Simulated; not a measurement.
**The substitutional impurity Mg_Si in Si3N4 (P6_3/m) at charge +1**

One charge state (+1) of a substitutional impurity in Si3N4 (P6_3/m), run in a cell of 126 host atoms with 1 Si taken out and 1 Mg put in.

Program: an electronic-structure code. Level of theory: plane-wave PAW DFT, PBEsol; relaxation and single points of a defect supercell at fixed charge in a uniform background. Results are calculated unless marked as measured.

## Step 1: Set-up

The cell holds 126 atoms: 53 Si, 72 N and 1 Mg. Its edges and angles: a = 13.206 Å, b = 13.206 Å, c = 8.731 Å, α = 90.0°, β = 90.0°, γ = 120.0°. It derives from Si3N4 (space group P6_3/m). Nearest the centre at fractional (0.353, 0.473, 0.583): Mg44 at 0.00 Å, N62 at 1.73 Å, N113 at 1.74 Å, N71 at 1.74 Å, N67 at 1.74 Å, Si86 at 2.91 Å, Si2 at 2.91 Å, Si56 at 3.00 Å. The cell carries charge +1.

The host's dielectric constants go in as inputs: (4.29, 4.29, 4.37) for the electrons alone, (8.29, 8.29, 8.25) with the ions, from a response run on this crystal (DFPT, PBEsol) at that run's own cell.

The cell's shortest repeat is 8.7 Å.

The run is spin-polarised, with the moment locked to 1 μB.

## Step 2: Geometry, PBEsol

Random displacements of about 0.05 Å break the site symmetry at the start, so that the relaxation can reach a distorted minimum if there is one. Forces are taken at one point at (¼, ¼, ¼). The cell holds 1 electron fewer than the neutral one, with a uniform background that keeps it neutral on the whole. The electron count is odd, so at least one spin is unpaired; this run locks the moment at 1 μB.

qp1_M1.relax/input.yaml reads:

```yaml
crystal:
  lattice:
    - [11.43668588, 6.60297367, 0.0]
    - [-11.43668588, 6.60297367, 0.0]
    - [0.0, 0.0, 8.73076733]
  atoms:
    - { symbol: Si, position: [0.01950046, 0.80655545, 0.25] }
    - { symbol: Si, position: [0.3528338, 0.47322211, 0.25] }
    - { symbol: Si, position: [0.68616713, 0.13988878, 0.25] }
    - { symbol: Si, position: [0.21294502, 0.01950046, 0.08333333] }
    - { symbol: Si, position: [0.54627835, 0.68616713, 0.08333333] }
    - { symbol: Si, position: [0.87961168, 0.3528338, 0.08333333] }
    - { symbol: Si, position: [0.13988878, 0.45372165, 0.08333333] }
    - { symbol: Si, position: [0.47322211, 0.12038832, 0.08333333] }
    - { symbol: Si, position: [0.80655545, 0.78705498, 0.08333333] }
    - { symbol: Si, position: [0.19344455, 0.21294502, 0.25] }
    - { symbol: Si, position: [0.52677789, 0.87961168, 0.25] }
    - { symbol: Si, position: [0.86011122, 0.54627835, 0.25] }
    - { symbol: Si, position: [0.12038832, 0.6471662, 0.25] }
    - { symbol: Si, position: [0.45372165, 0.31383287, 0.25] }
    - { symbol: Si, position: [0.78705498, 0.98049954, 0.25] }
    - { symbol: Si, position: [0.31383287, 0.86011122, 0.08333333] }
    - { symbol: Si, position: [0.6471662, 0.52677789, 0.08333333] }
    - { symbol: Si, position: [0.98049954, 0.19344455, 0.08333333] }
    - { symbol: "N", position: [0.0, 0.66666667, 0.25] }
    - { symbol: "N", position: [0.33333333, 0.33333333, 0.25] }
    - { symbol: "N", position: [0.66666667, 0.0, 0.25] }
    - { symbol: "N", position: [0.0, 0.33333333, 0.08333333] }
    - { symbol: "N", position: [0.33333333, 0.0, 0.08333333] }
    - { symbol: "N", position: [0.66666667, 0.66666667, 0.08333333] }
    - { symbol: "N", position: [0.21345843, 0.45653274, 0.25] }
    - { symbol: "N", position: [0.54679176, 0.12319941, 0.25] }
    - { symbol: "N", position: [0.8801251, 0.78986608, 0.25] }
    - { symbol: "N", position: [0.09025902, 0.8801251, 0.08333333] }
    - { symbol: "N", position: [0.42359235, 0.54679176, 0.08333333] }
    - { symbol: "N", position: [0.75692569, 0.21345843, 0.08333333] }
    - { symbol: "N", position: [0.12319941, 0.57640765, 0.08333333] }
    - { symbol: "N", position: [0.45653274, 0.24307431, 0.08333333] }
    - { symbol: "N", position: [0.78986608, 0.90974098, 0.08333333] }
    - { symbol: "N", position: [0.21013392, 0.09025902, 0.25] }
    - { symbol: "N", position: [0.54346726, 0.75692569, 0.25] }
    - { symbol: "N", position: [0.87680059, 0.42359235, 0.25] }
    - { symbol: "N", position: [0.1198749, 0.21013392, 0.08333333] }
    - { symbol: "N", position: [0.45320824, 0.87680059, 0.08333333] }
    - { symbol: "N", position: [0.78654157, 0.54346726, 0.08333333] }
    - { symbol: "N", position: [0.24307431, 0.78654157, 0.25] }
    - { symbol: "N", position: [0.57640765, 0.45320824, 0.25] }
    - { symbol: "N", position: [0.90974098, 0.1198749, 0.25] }
    - { symbol: Si, position: [0.01950046, 0.80655545, 0.58333333] }
    - { symbol: Mg, position: [0.3528338, 0.47322211, 0.58333333] }
    - { symbol: Si, position: [0.68616713, 0.13988878, 0.58333333] }
    - { symbol: Si, position: [0.21294502, 0.01950046, 0.41666667] }
    - { symbol: Si, position: [0.54627835, 0.68616713, 0.41666667] }
    - { symbol: Si, position: [0.87961168, 0.3528338, 0.41666667] }
    - { symbol: Si, position: [0.13988878, 0.45372165, 0.41666667] }
    - { symbol: Si, position: [0.47322211, 0.12038832, 0.41666667] }
    - { symbol: Si, position: [0.80655545, 0.78705498, 0.41666667] }
    - { symbol: Si, position: [0.19344455, 0.21294502, 0.58333333] }
    - { symbol: Si, position: [0.52677789, 0.87961168, 0.58333333] }
    - { symbol: Si, position: [0.86011122, 0.54627835, 0.58333333] }
    - { symbol: Si, position: [0.12038832, 0.6471662, 0.58333333] }
    - { symbol: Si, position: [0.45372165, 0.31383287, 0.58333333] }
    - { symbol: Si, position: [0.78705498, 0.98049954, 0.58333333] }
    - { symbol: Si, position: [0.31383287, 0.86011122, 0.41666667] }
    - { symbol: Si, position: [0.6471662, 0.52677789, 0.41666667] }
    - { symbol: Si, position: [0.98049954, 0.19344455, 0.41666667] }
    - { symbol: "N", position: [0.0, 0.66666667, 0.58333333] }
    - { symbol: "N", position: [0.33333333, 0.33333333, 0.58333333] }
    - { symbol: "N", position: [0.66666667, 0.0, 0.58333333] }
    - { symbol: "N", position: [0.0, 0.33333333, 0.41666667] }
    - { symbol: "N", position: [0.33333333, 0.0, 0.41666667] }
    - { symbol: "N", position: [0.66666667, 0.66666667, 0.41666667] }
    - { symbol: "N", position: [0.21345843, 0.45653274, 0.58333333] }
    - { symbol: "N", position: [0.54679176, 0.12319941, 0.58333333] }
    - { symbol: "N", position: [0.8801251, 0.78986608, 0.58333333] }
    - { symbol: "N", position: [0.09025902, 0.8801251, 0.41666667] }
    - { symbol: "N", position: [0.42359235, 0.54679176, 0.41666667] }
    - { symbol: "N", position: [0.75692569, 0.21345843, 0.41666667] }
    - { symbol: "N", position: [0.12319941, 0.57640765, 0.41666667] }
    - { symbol: "N", position: [0.45653274, 0.24307431, 0.41666667] }
    - { symbol: "N", position: [0.78986608, 0.90974098, 0.41666667] }
    - { symbol: "N", position: [0.21013392, 0.09025902, 0.58333333] }
    - { symbol: "N", position: [0.54346726, 0.75692569, 0.58333333] }
    - { symbol: "N", position: [0.87680059, 0.42359235, 0.58333333] }
    - { symbol: "N", position: [0.1198749, 0.21013392, 0.41666667] }
    - { symbol: "N", position: [0.45320824, 0.87680059, 0.41666667] }
    - { symbol: "N", position: [0.78654157, 0.54346726, 0.41666667] }
    - { symbol: "N", position: [0.24307431, 0.78654157, 0.58333333] }
    - { symbol: "N", position: [0.57640765, 0.45320824, 0.58333333] }
    - { symbol: "N", position: [0.90974098, 0.1198749, 0.58333333] }
    - { symbol: Si, position: [0.01950046, 0.80655545, 0.91666667] }
    - { symbol: Si, position: [0.3528338, 0.47322211, 0.91666667] }
    - { symbol: Si, position: [0.68616713, 0.13988878, 0.91666667] }
    - { symbol: Si, position: [0.21294502, 0.01950046, 0.75] }
    - { symbol: Si, position: [0.54627835, 0.68616713, 0.75] }
    - { symbol: Si, position: [0.87961168, 0.3528338, 0.75] }
    - { symbol: Si, position: [0.13988878, 0.45372165, 0.75] }
    - { symbol: Si, position: [0.47322211, 0.12038832, 0.75] }
    - { symbol: Si, position: [0.80655545, 0.78705498, 0.75] }
    - { symbol: Si, position: [0.19344455, 0.21294502, 0.91666667] }
    - { symbol: Si, position: [0.52677789, 0.87961168, 0.91666667] }
    - { symbol: Si, position: [0.86011122, 0.54627835, 0.91666667] }
    - { symbol: Si, position: [0.12038832, 0.6471662, 0.91666667] }
    - { symbol: Si, position: [0.45372165, 0.31383287, 0.91666667] }
    - { symbol: Si, position: [0.78705498, 0.98049954, 0.91666667] }
    - { symbol: Si, position: [0.31383287, 0.86011122, 0.75] }
    - { symbol: Si, position: [0.6471662, 0.52677789, 0.75] }
    - { symbol: Si, position: [0.98049954, 0.19344455, 0.75] }
    - { symbol: "N", position: [0.0, 0.66666667, 0.91666667] }
    - { symbol: "N", position: [0.33333333, 0.33333333, 0.91666667] }
    - { symbol: "N", position: [0.66666667, 0.0, 0.91666667] }
    - { symbol: "N", position: [0.0, 0.33333333, 0.75] }
    - { symbol: "N", position: [0.33333333, 0.0, 0.75] }
    - { symbol: "N", position: [0.66666667, 0.66666667, 0.75] }
    - { symbol: "N", position: [0.21345843, 0.45653274, 0.91666667] }
    - { symbol: "N", position: [0.54679176, 0.12319941, 0.91666667] }
    - { symbol: "N", position: [0.8801251, 0.78986608, 0.91666667] }
    - { symbol: "N", position: [0.09025902, 0.8801251, 0.75] }
    - { symbol: "N", position: [0.42359235, 0.54679176, 0.75] }
    - { symbol: "N", position: [0.75692569, 0.21345843, 0.75] }
    - { symbol: "N", position: [0.12319941, 0.57640765, 0.75] }
    - { symbol: "N", position: [0.45653274, 0.24307431, 0.75] }
    - { symbol: "N", position: [0.78986608, 0.90974098, 0.75] }
    - { symbol: "N", position: [0.21013392, 0.09025902, 0.91666667] }
    - { symbol: "N", position: [0.54346726, 0.75692569, 0.91666667] }
    - { symbol: "N", position: [0.87680059, 0.42359235, 0.91666667] }
    - { symbol: "N", position: [0.1198749, 0.21013392, 0.75] }
    - { symbol: "N", position: [0.45320824, 0.87680059, 0.75] }
    - { symbol: "N", position: [0.78654157, 0.54346726, 0.75] }
    - { symbol: "N", position: [0.24307431, 0.78654157, 0.91666667] }
    - { symbol: "N", position: [0.57640765, 0.45320824, 0.91666667] }
    - { symbol: "N", position: [0.90974098, 0.1198749, 0.91666667] }
  host:
    repeats: [1, 1, 3]
    atoms:
      - { symbol: Si, position: [0.01950046, 0.80655545, 0.75] }
      - { symbol: Si, position: [0.3528338, 0.47322211, 0.75] }
      # ... 40 more atoms of the perfect host
total_charge: 1
basis:
  ecutwfc: 420
  xc_grid: 2
hamiltonian:
  xc: pbesol
  pseudopotentials: { kind: paw, paw: { folder: soft_1 }, xc_functional: pbe }
kpoints:
  mp_grid: { grid: [1, 1, 1], shift: [0.25, 0.25, 0.25] }
magnetization:
  spin_polarized: true
  initial_magnetization: 1
  spin_locking: { lock_magnetization: hard }
scf:
  occupations: { method: fixed }
  max_iter: 100
output:
  forces: true
  charged_corrections:
    epsilon: [4.29, 4.29, 4.37]
    static_epsilon: [8.29, 8.29, 8.25]
    defect_position: [0.352834, 0.473222, 0.583333]
relax:
  f_tol: 0.02
  max_steps: 80
  random_displacement: { amplitude: 0.05, seed: 2773 }
checkpoint:
  write: "../qp1_M1.relax.run"
  compress: false
  write_wavefunctions: true
  write_every: 100000
```

Launch:

```
> dft run input.yaml --threads 4 --pin off --max-ram 15073MiB --backend cpu --events-out ev --progress --plain --runs-dir out
```

Numbers of over 12 decimals in the logs are rounded to 6 here.

What it wrote:

```text
[... repeated set-up lines and file paths are left out, and long positions are rounded to six places ...]
Engine: dft, aarch64-unknown-linux-gnu
Pseudopotentials: kind: paw
Pseudopotential: Si, paw, valence charge 4, recommended cutoff 420 eV (normal), soft_1/Si.paw
Pseudopotential: N, paw, valence charge 5, recommended cutoff 420 eV (normal), soft_1/N.paw
Pseudopotential: Mg, paw, valence charge 10, recommended cutoff 420 eV (normal), soft_1/Mg.paw
Functional definition: PBEsol
  exchange = pbesol_x
  correlation = pbesol_c
Crystal: 126 atoms, lattice volume = 1318.628 Å³
Basis set: ecut = 420 eV, 25805 PW (Γ), exchange–correlation on 180×180×120 points (8 copies of the dense FFT grid, shifted against one another)
Bands: 417, of which v1, the nominal top of the filled ones, is band 291 counted from 1 (290 counted from 0)
Symmetry: 1 space group operations
k-points: 1
Non-local potential: Si, projectors of the file, l = 0: 2, l = 1: 2, l = 2: 1
Non-local potential: N, projectors of the file, l = 0: 2, l = 1: 2, l = 2: 1
Non-local potential: Mg, projectors of the file, l = 0: 3, l = 1: 2, l = 2: 1
PAW form: soft (Blöchl's): semilocal exchange-correlation on the pseudo side does not see the compensation charge
PAW frozen core: Si, regenerated for the run's functional, and the local potential with it (the file was generated under x = pbe(κ = 0.804, μ = 0.219515), c = pbe(β = 0.066725))
PAW frozen core: N, regenerated for the run's functional, and the local potential with it (the file was generated under x = pbe(κ = 0.804, μ = 0.219515), c = pbe(β = 0.066725))
PAW frozen core: Mg, regenerated for the run's functional, and the local potential with it (the file was generated under x = pbe(κ = 0.804, μ = 0.219515), c = pbe(β = 0.066725))
PAW one-centre angular grid: Si, 110 points (default); XC on 64 Gauss nodes
PAW one-centre angular grid: N, 110 points (default); XC on 64 Gauss nodes
PAW one-centre angular grid: Mg, 110 points (default); XC on 64 Gauss nodes
Initial density: superposition of atomic densities (chi_scale 0.1, normalization cell, long waves kept (reshape's long-wave potential 0.27 eV rms))
Starting moments: Σ|m| = 1 μB on 126 of 126 sites
Initial wavefunctions: pseudopotential atomic-orbital guess
Functional: x = pbesol(κ = 0.804, μ = 0.123457), c = pbesol(β = 0.046)
SCF iter   1: F=—  HF=-62352.316188 eV  |F-HF|=—  |Δ(HF+E_count)|=         —  Δρ=7.47e-2 (↑7.47e-2 ↓7.41e-2)  dr2=3.30e2  dr2_m=3.30e-2  M=1.000 μB ∫|m|=1.009 μB  β_m=0.30  ethr=3.10e-3  ⟨swp⟩=6.0  Hψ=3294  notcnv=0  defer=248
preconditioner: auto → Resta (q_TF=auto, 2.380 Å⁻¹)  ε∞=3.5  [insulator: Δε(μ)=0.042 eV  Ē_g=15.362 eV  n_scr=282 (ndim 8)  ℏωp=24.5 eV  f_vac=0.010  ε∞_Penn≈3.5]
spin=Collinear: Resta preconditioning applied to the charge; magnetization (m = ρ↑ − ρ↓) channel mixes plain (no charge-response kernel on spin).
SCF iter   2: F=—  HF=-62274.559984 eV  |F-HF|=—  |Δ(HF+E_count)|=    7.78e1  Δρ=3.84e-2 (↑3.84e-2 ↓3.82e-2)  dr2=8.22e1  dr2_m=3.18e-2  M=1.000 μB ∫|m|=1.030 μB  β_m=0.43  ethr=3.10e-3  ⟨swp⟩=3.5  Hψ=1444  notcnv=0  defer=247
SCF iter   3: F=—  HF=-62252.414673 eV  |F-HF|=—  |Δ(HF+E_count)|=    2.21e1  Δρ=1.71e-2 (↑1.61e-2 ↓1.71e-2)  dr2=1.47e1  dr2_m=3.32e-2  M=1.000 μB ∫|m|=1.382 μB  β_m=0.48  ethr=3.10e-3  ⟨swp⟩=4.0  Hψ=1186  notcnv=0  defer=248
SCF iter   4: F=—  HF=-62251.244021 eV  |F-HF|=—  |Δ(HF+E_count)|=    1.17e0  Δρ=1.32e-2 (↑1.08e-2 ↓1.32e-2)  dr2=9.51e0  dr2_m=5.46e-2  M=1.000 μB ∫|m|=1.136 μB  β_m=0.52  ethr=2.53e-3  ⟨swp⟩=2.5  Hψ=862  notcnv=0  defer=247
SCF iter   5: F=—  HF=-62251.431044 eV  |F-HF|=—  |Δ(HF+E_count)|=   1.87e-1  Δρ=1.08e-2 (↑9.23e-3 ↓1.08e-2)  dr2=7.56e0  dr2_m=2.80e-2  M=1.000 μB ∫|m|=1.146 μB  β_m=0.40  ethr=1.64e-3  ⟨swp⟩=3.0  Hψ=1040  notcnv=0  defer=249
[...]
Magnetization: 1.0000 μB (291.0000 up, 290.0000 down)
Absolute magnetization: 1.6753 μB (∫|ρ↑−ρ↓|, with the PAW one-centre terms)
Spin contamination: 0.1609 ħ² per cell (⟨S²⟩ above its minimum at these occupations)
Per-site moments (μB) at R_I (Å): [(3.10911059142747e-5, 0.712976), (-9.278587852468051e-5, 0.686299), (6.924794034282471e-5, 0.711910), [... 123 left out ...]
Free energy (F): -62257.691057 eV
Harris-Foulkes:  -62257.691057 eV  (|F-HF|=2.18e-10)
Internal energy: -62257.691057 eV  (E = F + TS)
E sigma→0 (E₀):  -62257.691057 eV
Fermi energy:    7.793322 (↑ 7.793322, ↓ 7.788528) eV
--- Per-component energies (eV) ---
  E_band       = 144.604961
  E_kinetic    = 11965.815261
  E_local      = -20096.942446  (includes V_loc(G=0)·N_el)
  E_nonlocal   = 3850.419062
  E_hartree    = 7082.143624
  E_xc         = -7335.085565
  E_vxc        = -8105.531337  (∫ρ·V_xc dr)
  E_paw        = -35584.288959  (= ΣΔE_a)
  E_vpaw       = -1633.507117  (= ΣTr[D̂ρ^β])
  E_aug_tail   = 0.064378  (compensation charges beyond the density's cutoff)
  E_ewald      = -22143.571106
  E_core_change = 3.754694  (= ΣΔE_core)
  E_smearing   = -0.000000  (= −TS)
  E_closure    = 0.000000  (closes the sum)
  E_deformation_potential = 16.271560  (in the stress; not in F)
  Σ components = -62257.691057   (vs F -62257.691057, Δ=0.00e0)
--- Forces (eV/Å), atoms counted from 1 ---
  atom   1  Si     0.00205311    -0.00530427    -0.00085901
  atom   2  Si    -0.01051216     0.00756098     0.01086283
  [... 41 atoms left out ...]
  atom  44  Mg    -0.00100246     0.00153802    -0.00543142
  [... 2 atoms left out ...]
  atom  47  Si     0.00124629    -0.00221507     0.00694962
  [... 4 atoms left out ...]
  atom  52  Si    -0.01108954    -0.00462121     0.00375785
  [... 3 atoms left out ...]
  atom  56  Si    -0.00310464    -0.00323536    -0.00319938
  [... 5 atoms left out ...]
  atom  62  N     -0.00990572     0.00200075     0.00041265
  [... 4 atoms left out ...]
  atom  67  N      0.00880082     0.00509471     0.00014066
  [... 3 atoms left out ...]
  atom  71  N      0.00015898    -0.00771421    -0.00268270
  [... 14 atoms left out ...]
  atom  86  Si    -0.01461233     0.01186001    -0.00429398
  [... 26 atoms left out ...]
  atom 113  N     -0.00064749    -0.00334447     0.00736438
  [... 13 atoms left out ...]
  max |Σ_I F_I| component: 8.87e-6 eV/Å
--- Charged-cell corrections in eV (Makov–Payne, q = +1.000 e, ε = [8.290, 8.290, 8.250]) ---
  F (periodic)     = -62257.691057  (uncorrected; the corrections below are reported, never added to it)
  E_corr1          = +0.218289  (monopole, q²α_M/2ε̄L, of the cell on which ε is isotropic)
  F Makov-Payne    = -62257.472768  (F + E_corr1; no measured alignment; for a localised charge, not one spread in a band: unchecked)
  no potential alignment in this run, which stands beside a crystal: run the host's input off dft write-host-input, and read the two finished runs by dft place-levels (neither reads a slab, a wire or a sheet, whose cell leaves a vacuum)
--- Band table (eV) ---
  k-point 0 ↑: bands = ["-63.7841", "-30.7563", "-30.7481", "-30.7454", [... 409 left out ...] "17.1325", "17.1827", "17.1937", "17.2124"]
  k-point 0 ↓: bands = ["-63.7850", "-30.7571", "-30.7489", "-30.7468", [... 409 left out ...] "17.1375", "17.1896", "17.1975", "17.2180"]
--- Relaxed structure (9 steps of the walk, 9 accepted, 0 SCFs on fresh bases) ---
  F+E_penalty+E_count = -62257.69105703 eV   max|allowed force component| = 1.461e-2 eV/Å
  atoms:
    - { symbol: Si, position: [0.018682, 0.805730, 0.248585] }
    - { symbol: Si, position: [0.353336, 0.476410, 0.249423] }
    [... 41 atoms left out ...]
    - { symbol: Mg, position: [0.356720, 0.475150, 0.583075] }
    [... 2 atoms left out ...]
    - { symbol: Si, position: [0.549810, 0.689070, 0.412825] }
    [... 4 atoms left out ...]
    - { symbol: Si, position: [0.188743, 0.204033, 0.583326] }
    [... 3 atoms left out ...]
    - { symbol: Si, position: [0.456785, 0.311002, 0.583347] }
    [... 5 atoms left out ...]
    - { symbol: N, position: [0.330073, 0.314965, 0.583556] }
    [... 4 atoms left out ...]
    - { symbol: N, position: [0.198739, 0.452834, 0.583190] }
    [... 3 atoms left out ...]
    - { symbol: N, position: [0.434794, 0.553822, 0.397238] }
    [... 14 atoms left out ...]
    - { symbol: Si, position: [0.353143, 0.476345, 0.916810] }
    [... 26 atoms left out ...]
    - { symbol: N, position: [0.434806, 0.553641, 0.769060] }
    [... 13 atoms left out ...]
[key lines of the parts left out:]
SCF converged after 6 iterations
```

Wall time 20 min (4 threads of Arm Neoverse V1, shared host); peak memory 5.6 GiB; 80 min of CPU time.

Relaxation path:

```
step  energy less that of the first step (eV)  largest force component (eV/Å)
   1                                   0.0000                          8.0938
   2                                  -4.4755                          4.6235
   3                                  -7.1729                          0.7574
   4                                  -7.2322                          0.2390
   5                                  -7.2377                          0.2757
   6                                  -7.2571                          0.0873
   7                                  -7.2579                          0.0756
   8                                  -7.2594                          0.0146
   9                                  -7.2594                          0.0146
```

The atoms that moved most (Å, from the sites as typed, ahead of the random displacement, the mean shift of all atoms taken out):

```csv
atom,dx,dy,dz,length
N62,0.173,-0.140,0.003,0.222
N71,0.048,0.124,-0.169,0.215
N113,0.050,0.123,0.167,0.213
N67,-0.126,-0.118,0.000,0.173
N76,0.015,-0.135,0.000,0.136
Si52,0.048,-0.087,0.001,0.099
N119,0.001,0.083,0.021,0.086
N35,0.000,0.082,-0.022,0.085
```

The largest force component ends at 0.0146 eV/Å, within the tolerance of 0.02 eV/Å. The energy fell by 7.26 eV, counted from the randomly displaced start.

Neighbours of Mg44 at the end:

| atom | distance (Å) |
| --- | --- |
| N71 | 1.925 |
| N113 | 1.925 |
| N67 | 1.956 |
| N62 | 1.963 |
| Si2 | 2.914 |
| Si86 | 2.914 |
| N83 | 3.037 |
| Si56 | 3.051 |
| Si89 | 3.080 |
| Si47 | 3.080 |

(Part 1 of 2 ends here.)

[Logs are printed without paths, hosts, clocks, repeated set-up lines and the standing remarks that a program may print on its own settings, such as how far it seeks lower states.]

[Hosts, paths, dates, database ids (printed as entryN), source tags and the programs' standing remarks are cut or masked in the printed files.]

[A defect's name tells the site on which it was built; relaxed atoms can leave that site.]

[For some hosts the program warned that the k-mesh of the response run may be too coarse for force constants and the static dielectric constant; such warnings are not shown here.]
